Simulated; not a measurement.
# Optical spectrum of WSeS (model structure), level by level, part 2 of 2

Aim: to see which settings the spectrum of WSeS (model structure) depends on, and what each costs. The structure is a model built here, which may or may not match a known phase.

DFT, PBE, plane-wave PAW, default files, scalar-relativistic, independent-particle optical response without local fields.

So far. Step 5 (Hybrid HSE06): Against “PBE on a coarse mesh, 8×8×1”: The static polarisability goes from 7.00 to 5.50 Å and the least direct gap goes from 2.08 to 2.15 eV, at 115 times that run's time. Step 6 (Sum at the mesh points, 16×16×1): The static polarisability hardly moves (7.146 to 7.144 Å) and the least direct gap goes from 1.69 to 1.82 eV, in 51 % of the base run's time.

In doubt: masses and optical values from hybrid runs of this build are listed as unsure, which bears on optical spectra.

## 7. One more variant

In this try the input is made faulty on purpose, to show what that does.

input.yaml reads:

```yaml
crystal:
  lattice:
    - [3.252950446, 2.8e-09, 0.0]
    - [-1.6264752255, 2.8171377221, 0.0]
    - [0.0, 0.0, 30.3348948149]
  atoms:
    - { symbol: W, position: [0.0, 0.0, 0.3194617807] }
    - { symbol: Se, position: [0.6666666667, 0.3333333333, 0.2630160237] }
    - { symbol: S, position: [0.6666666667, 0.3333333333, 0.3701275345] }
  periodic: [true, true, false]
kpoints:
  mp_grid: { grid: [9, 9, 1] }
scf:
  occupations: { method: fixed }
  max_iter: 60
hamiltonian:
  xc: pbe
  pseudopotentials: { kind: paw }
output:
  optics:
    e_range: [0, 12]
    de: 0.05
    sigma: 3.0
    nscf_kmesh: { grid: [18, 18, 1] }
    bands: { spectra_wanted_up_to: 12 }
```

Run with:

```bash
$ dft run input.yaml --threads 4 --pin off --max-ram 8192MiB --backend cpu --events-out ev --progress --plain --runs-dir out
```

Numbers of over 12 decimals in the logs are rounded to 6 here.

The log of the run:

```text
[...]
Crystal: 3 atoms, lattice volume = 277.989 Å³
Basis set: ecut = 420 eV, 5537 PW (Γ)
Bands: 22, of which v1, the nominal top of the filled ones, is band 18 counted from 1 (17 counted from 0)
Symmetry: 6 space group operations
[...]
k-points: 12 of 81 (time reversal used)
[...]
SCF iter   1: F=—  HF=-16758.018070 eV  |F-HF|=—  |Δ(HF+E_count)|=         —  Δρ=2.66e-3  dr2=1.08e-1  ethr=1.77e-3  ⟨swp⟩=7.2  Hψ=1444  notcnv=0  defer=20
[...]
SCF iter  12: F=-16758.018182 eV  HF=-16758.018182 eV  |F-HF|=3.27e-11  |Δ(HF+E_count)|=  1.20e-10  Δρ=1.51e-8  dr2=2.94e-12  ethr=1.00e-12  ⟨swp⟩=10.4  Hψ=1542  notcnv=0
SCF 1 converged in 12 iterations: F = -16758.018182 eV  dr2 = 2.94e-12
[...]
NSCF: frozen V_eff on 37 k-points
[...]
output.optics: what the bands over the 105 summed would add to eps1, eps2 and the energy-loss function is held between a lower and an upper bound (4 Lanczos steps). eps1, eps2 and their loss function (loss_summed_bands) are given on every row as the summed bands alone make them. Along an axis, on a row where the two bounds hold the loss function to about 1 % of the greater of itself and 0.5 % of |1/eps|, its cell (loss_completed) is given, with the completed eps1 and eps2 that it is formed of (a cell that is left empty reads nan in the table and null in the record). The two bounds hold it so along every axis on all 241 rows up to 12.000 eV. [rest of the remark cut]
SCF converged after 12 iterations
Free energy (F): -16758.018182 eV
[...]
Internal energy: -16758.018182 eV  (E = F + TS)
E sigma→0 (E₀):  -16758.018182 eV
Fermi energy:    -5.425240 eV
[...]
--- Band table (eV; the first three rows and the last of 12) ---
  k-point 0: bands = [... 14 lower, -7.6242, -6.6985, -6.6985, -5.4820, -2.5231, -2.5231, -2.2875, -2.2875]
  k-point 1: bands = [... 14 lower, -7.9368, -6.9409, -6.7251, -5.5776, -2.9072, -2.6819, -2.5289, -2.1595]
  k-point 2: bands = [... 14 lower, -7.9325, -7.1098, -7.0222, -6.0563, -3.3710, -2.8747, -2.5003, -1.5534]
  k-point 11: bands = [... 14 lower, -9.2040, -8.6561, -7.7314, -5.4252, -3.7310, -2.3200, -1.6796, -0.2499]
```

Run time: 52 s. Hardware: 4 threads of Intel Xeon Platinum 8375C at 2.90GHz (Ice Lake), shared host; peak memory 1.4 GiB; 3.3 min of CPU time.

The column dr2 measures how far the density is from self-consistency, as an energy; F and HF (Harris–Foulkes) agree once it is small.

The run finished. A setting was moved off its sound value on purpose, so it serves as a test and not as the result.

The fault put into the input: lines several electronvolts wide (output.optics.sigma = 3.0).

The base run's input doesn't have this fault.

The static polarisability goes from 7.15 to 7.71 Å, the least direct gap stays at 1.69 eV and the strongest peak, at 3.05 eV before, now lies at 6.01 eV, at 1.3 times the base run's time. The lines are 3 eV wide here and 0.05 eV there, which moves peaks by itself.

The absorbance of the free sheet has structure finer than the step of the table below, so its rows give means over 0.25 eV, whole bins alone (the curve runs from 0 to 12 eV). Peaks (eV: height): sound run 2.550: 19.3, 3.050: 24.4, 3.500: 18.2, 4.050: 21.4, 5.400: 19.0, 6.400: 19.8, 7.050: 20.3; this run 6.000: 15.4.

The runs together. Table of absorbance of the free sheet by photon energy; means over each step:

```tsv
photon energy (eV)	sound run (%)	this run (%)
0.25	0	0.0881
0.50	0	0.327
0.75	0	0.718
1.00	0	1.25
1.25	0	1.92
1.50	0.0265	2.71
1.75	3.18	3.60
2.00	4.28	4.56
2.25	4.40	5.58
2.50	12.8	6.64
2.75	16.2	7.70
3.00	18.5	8.75
3.25	15.9	9.77
3.50	15.4	10.7
3.75	13.9	11.6
4.00	20.1	12.4
4.25	17.5	13.2
4.50	17.2	13.8
4.75	13.8	14.3
5.00	12.8	14.7
5.25	17.1	15.0
5.50	16.2	15.3
5.75	15.9	15.4
6.00	15.1	15.4
6.25	15.4	15.4
6.50	17.2	15.3
6.75	13.8	15.2
7.00	16.9	15.0
7.25	9.79	14.7
7.50	8.27	14.5
7.75	9.88	14.2
8.00	10.4	14.0
8.25	11.0	13.7
8.50	8.61	13.4
8.75	8.57	13.2
9.00	9.82	13.0
9.25	11.4	12.8
9.50	11.5	12.6
9.75	11.9	12.4
10.00	12.2	12.2
10.25	12.4	12.1
10.50	13.0	11.9
10.75	14.4	11.8
11.00	14.1	11.6
11.25	12.4	11.5
11.50	11.4	11.3
11.75	11.5	11.1
```

## 8. Scissors of 1.5 eV

A scissors shift moves all empty bands up rigidly, as a cheap stand-in for the quasiparticle correction.

input.yaml, as its differences from that of step 7:

```diff
@@ -14,3 +14,2 @@
   occupations: { method: fixed }
-  max_iter: 60
 hamiltonian:
@@ -22,3 +21,4 @@
     de: 0.05
-    sigma: 3.0
+    sigma: 0.05
+    scissors: 1.5
     nscf_kmesh: { grid: [18, 18, 1] }
```

The log of the run:

```text
[...]
Crystal: 3 atoms, lattice volume = 277.989 Å³
Basis set: ecut = 420 eV, 5537 PW (Γ)
Bands: 22, of which v1, the nominal top of the filled ones, is band 18 counted from 1 (17 counted from 0)
[...]
k-points: 12 of 81 (time reversal used)
[...]
SCF 1 converged in 12 iterations: F = -16758.018182 eV  dr2 = 2.94e-12
[...]
SCF converged after 12 iterations
Free energy (F): -16758.018182 eV
[...]
Fermi energy:    -5.425240 eV
[...]
(head of the table of spectra)
# eps_inf(xx yy zz) = 3.127846 3.127846 2.267114
# eps_inf_bands = all
# eps_inf_summed_bands(xx yy zz) = 3.104768 3.104768 2.246258
# eps_inf_completed(xx yy zz) = 3.127846 3.127846 2.267114
# k_sum = mesh_cells
# eps2_relative_error = 0.0005
# eps_inf_relative_error = 0.0042
# f_sum_n_eff(xx yy zz) = 20.994724 20.994724 21.323852 of n_electrons = 36.000000
# f_sum_n_eff_momentum_only(xx yy zz) = 20.202825 20.202825 20.514232
# n_bands = 45
# n_bands_set_by = photon_energy
# valid_up_to_ev = 15.364584
# evaluated_top_ev = 93.000000
# all_electron_strengths = true
# band_completion = completed
# lanczos_steps = 8
# wanted_up_to_ev = 12.000000
# change_inside_cells = 0.0005 (estimated)
```

The job ended after 31 s (4 threads; peak memory 1.3 GiB).

Numbers from this step:

```
static polarisability along x                         : 5.137 Å
onset (0.5 % absorbance, or the direct gap if higher) : 3.194 eV
strongest absorbance peak                             : 4.547 eV
peak absorbance                                       : 31.75 %
least direct gap on the mesh                          : 3.194 eV
bands summed                                          : 45
spectra valid up to                                   : 15.36 eV
program's estimate of the k-sum error in Im epsilon   : 0.05 %
electrons in the f-sum                                : 20.99
```

The absorbance of the free sheet has structure finer than the step of the table below, so its rows give means over 0.25 eV, whole bins alone (the curve runs from 0 to 12 eV). Peaks (eV: height): base run 2.550: 19.3, 3.050: 24.4, 3.500: 18.2, 4.050: 21.4, 5.400: 19.0, 6.400: 19.8, 7.050: 20.3; scissors of 1.5 eV 4.050: 26.9, 4.550: 31.7, 5.550: 26.8, 6.900: 22.8, 7.900: 23.2, 8.550: 23.5, 9.650: 13.2.

The runs together. Absorbance of the free sheet against photon energy; means over each step:

```tsv
photon energy (eV)	base run (%)	scissors of 1.5 eV (%)
1.25	0	0
1.50	0.0265	0
1.75	3.18	0
2.00	4.28	0
2.25	4.40	0
2.50	12.8	0
2.75	16.2	0
3.00	18.5	0.0499
3.25	15.9	5.62
3.50	15.4	7.21
3.75	13.9	7.05
4.00	20.1	18.2
4.25	17.5	22.7
4.50	17.2	24.9
4.75	13.8	21.5
5.00	12.8	20.5
5.25	17.1	18.3
5.50	16.2	25.4
5.75	15.9	22.1
6.00	15.1	21.5
6.25	15.4	17.4
6.50	17.2	15.9
6.75	13.8	20.8
7.00	16.9	19.7
7.25	9.79	19.2
7.50	8.27	18.1
7.75	9.88	18.3
8.00	10.4	20.2
8.25	11.0	16.3
8.50	8.61	19.7
8.75	8.57	11.5
9.00	9.82	9.74
9.25	11.4	11.6
9.50	11.5	12.1
9.75	11.9	12.8
10.00	12.2	9.97
10.25	12.4	9.88
10.50	13.0	11.3
10.75	14.4	13.0
11.00	14.1	13.1
11.25	12.4	13.5
11.50	11.4	13.8
11.75	11.5	13.9
```

The static polarisability goes from 7.15 to 5.14 Å, the least direct gap goes from 1.69 to 3.19 eV, the onset goes from 1.69 to 3.19 eV and the strongest peak goes from 3.05 to 4.55 eV, in 78 % of the base run's time.

## 9. Cost and result

Missteps, static runs and runs along another axis are left out of this table.

Times are for 4 threads of Intel Xeon Platinum 8375C at 2.90GHz (Ice Lake), shared host. Results by setting:

```tsv
no.	run	least direct gap on the mesh (eV)	static polarisability along x (Å)	time	memory (GiB)
1	spectrum	1.694	7.146	40 s	1.4
2	PBE on a coarse mesh, 8×8×1 (k not converged)	2.078	7.003	4.7 s	0.60
3	hybrid HSE06 (k not converged)	2.153	5.496	9.1 min	2.8
4	sum at the mesh points, 16×16×1 (k not converged)	1.820	7.144	20 s	0.91
5	scissors of 1.5 eV	3.194	5.137	31 s	1.3
```

## 10. Results

| Item | Value |
| --- | --- |
| static polarisability along x | 7.15 Å |
| onset (0.5 % absorbance, or the direct gap if higher) | 1.69 eV |
| strongest absorbance peak | 3.05 eV |
| peak absorbance | 24.4 % |

What this shows: The static polarisability, missteps apart, moves most in “scissors of 1.5 eV” (-28 %), “hybrid HSE06, against PBE on a coarse mesh, 8×8×1” (-22 %) and “PBE on a coarse mesh, 8×8×1” (-2 %). It changes by under 1 % in “sum at the mesh points, 16×16×1”. Lines 0.05 eV wide carry a tail of absorption under the direct gap, past the threshold already at 1.65 eV. Across the runs of step 9 the least direct gap on the mesh runs from 1.69 eV (spectrum) to 3.19 eV (scissors of 1.5 eV), while the wall time spans a factor of 115. Excitons and phonon-assisted transitions are missing, and so are local fields; PBE gaps are as a rule too small, which pulls the onset down and the polarisability up. In the base run ε includes the program's bounded estimate of what the bands above those summed add. Spin-orbit coupling is left out although heavy atoms are present. In the base run the cell is 30.3 Å high, and the in-plane polarisability is (ε − 1) times that height over 4π; a run in another cell uses its own height.

[Logs are printed without paths, hosts, clocks, repeated set-up lines and the standing remarks that a program may print on its own settings, such as how far it seeks lower states.]

[Hosts, paths, dates, database ids (printed as entryN), source tags and the programs' standing remarks are cut or masked in the printed files.]
